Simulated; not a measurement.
Wanted: a high index at 1550 nm with the onset over 1.2 eV, as computed with an electronic-structure code, PBE, independent particles, without spin-orbit coupling.

Which candidate fits best?
A. TePb (Fm-3m)
B. GaCuSe2 (I-42d)
C. Cu3N (Pm-3m)
D. WS2 (P6_3/mmc)
E. BN (P6_3mc)

D. WS2: onset 1.74 eV, n(1550 nm) = 3.90, ε∞ 14.43/8.83; GaCuSe2: onset 0.50 eV, n(1550 nm) = 3.49, ε∞ 11.98/12.55; BN: onset 8.51 eV, n(1550 nm) = 2.16, ε∞ 4.65/4.82; Cu3N: onset 0.71 eV, n(1550 nm) = 4.50, ε∞ 14.66; TePb: onset 0.95 eV, n(1550 nm) = 6.00, ε∞ 29.35. Onset means α over 10⁴ cm⁻¹ along the first axis, or the direct gap if that lies higher, at a semilocal gap, which is as a rule too small; an indirect gap lets a real crystal absorb weakly lower down.

Wall times in the study that this comes from, which may hold more runs than are used here (PBE, cutoff 420 eV), on shared hosts:

| run | formula | atoms | k-mesh | dense mesh | hardware | wall time |
| --- | --- | --- | --- | --- | --- | --- |
| SCF and bands | WS2 | 6 | 8×8×2 | – | 4 threads of Arm Neoverse V2 | 2.2 s |
| SCF and optical response | WS2 | 6 | 8×8×2 | 9×9×2 | 4 threads of Arm Neoverse V2 | 45 s |
| SCF and bands | GaCuSe2 | 8 | 6×6×6 | – | 4 threads of Intel Xeon Platinum 8488C (Sapphire Rapids) | 14 s |
| SCF and optical response | GaCuSe2 | 8 | 6×6×6 | 6×6×6 | 4 threads of Intel Xeon Platinum 8488C (Sapphire Rapids) | 5.6 min |
| SCF and bands | BN | 4 | 10×10×5 | – | 4 threads of Intel Xeon Platinum 8488C (Sapphire Rapids) | 0.65 s |
| SCF and optical response | BN | 4 | 10×10×5 | 12×12×6 | 4 threads of Intel Xeon Platinum 8488C (Sapphire Rapids) | 15 s |
| SCF and bands | Cu3N | 4 | 6×6×6 | – | 4 threads of Intel Xeon Platinum 8488C (Sapphire Rapids) | 1.2 s |
| SCF and optical response | Cu3N | 4 | 6×6×6 | 8×8×8 | 4 threads of Intel Xeon Platinum 8488C (Sapphire Rapids) | 17 s |
| SCF and bands | TePb | 2 | 6×6×6 | – | 4 threads of AMD EPYC 9R14 (Zen 4) | 0.78 s |
| SCF and optical response | TePb | 2 | 6×6×6 | 8×8×8 | 4 threads of AMD EPYC 9R14 (Zen 4) | 18 s |
